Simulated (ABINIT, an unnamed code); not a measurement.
AlOCl (Pmmn), treated twice.

Symmetry: Pmmn, No. 59, orthorhombic system. The conventional cell has a = 3.141 Å, b = 3.619 Å, c = 7.926 Å, α = 90.00°, β = 90.00°, γ = 90.00°. Al has 4 O at 1.86 to 1.98 Å and 2 Cl at 2.29 Å nearest. Cl has 2 Al at 2.29 Å nearest. Nearest to O lie 4 Al at 1.86 to 1.98 Å. Farther neighbours and most contacts between anions are not listed.

```xyz
6
Lattice="3.1414 0.0000 0.0000 0.0000 3.6190 0.0000 0.0000 0.0000 7.9260" Properties=species:S:1:pos:R:3 pbc="T T T"
Al    1.5707    0.0000    7.1046
Al    0.0000    1.8095    0.8213
Cl    0.0000    0.0000    5.4337
Cl    1.5707    1.8095    2.4923
O     1.5707    1.8095    7.5407
O     0.0000    0.0000    0.3853
```

The cell and positions are those that the Materials Project relaxed with its own functionals (PBE, PBE+U or r2SCAN), kept fixed.

The first (ABINIT, G0W0 on PBEsol, norm-conserving files, 4×4×2 mesh, 125 bands, screening to 141.5 eV, Godby-Needs plasmon pole) moved the gap on the mesh from 5.75 eV to 8.65 eV.

**Question.** What gap does the second give (unnamed code, G0W0 on PBEsol, PAW, 4×4×2 mesh, 125 bands, screening to 141.5 eV, contour deformation)?

8.58 eV, that is −0.07 eV from the first. These two treatments agree here; that need not hold for other pole counts or grids.

In the G0W0 run levels were corrected at 2 k points alone, so a gap called «on the mesh» is the least over those, and an edge elsewhere would be missed.

The 4×4×2 mesh is coarse for this cell (its supercell is 13 Å along the shortest edge). The RPA ε∞ on it, from the PBEsol start, is 2.73, 2.81 and 3.36; such meshes misread the long-range screening, most where the gap is narrow.

Wall times in the study that this comes from, which may hold more runs than are used here (PBEsol, AlClO, 6 atoms), on shared hosts:

| program | run | k-mesh | cutoff | bands | empty bands | screening cutoff | frequencies | hardware | wall time |
| --- | --- | --- | --- | --- | --- | --- | --- | --- | --- |
| unnamed code | G0W0 | 4×4×2 | 420 eV | – | 109 | 141.5 eV | contour deformation | 4 threads of Arm Neoverse V1 | 27 s |

Each time is that of one step. Some steps read the files of earlier runs, which need not all be listed here.

[Paths, hosts, dates, memory and timing lines, banners, echoed tables and standing remarks are left out of the program output.]

[Logs are printed without paths, hosts, clocks, repeated set-up lines and the standing remarks that a program may print on its own settings, such as how far it seeks lower states.]

[Runs of the session that timed out or met a known fault of the program may be left out.]

[Hosts, paths, dates, database ids (printed as entryN), source tags and the programs' standing remarks are cut or masked in the printed files.]

[G0W0 gaps are taken among the corrected bands and points alone; a level outside them can change the order at an edge.]

[Where the unnamed code stands beside ABINIT at settings called matched, ABINIT's density can come from a denser mesh and the files from another edition; pairs whose starting gaps differed by over 0.03 eV were left out, so agreement reads better than it is.]
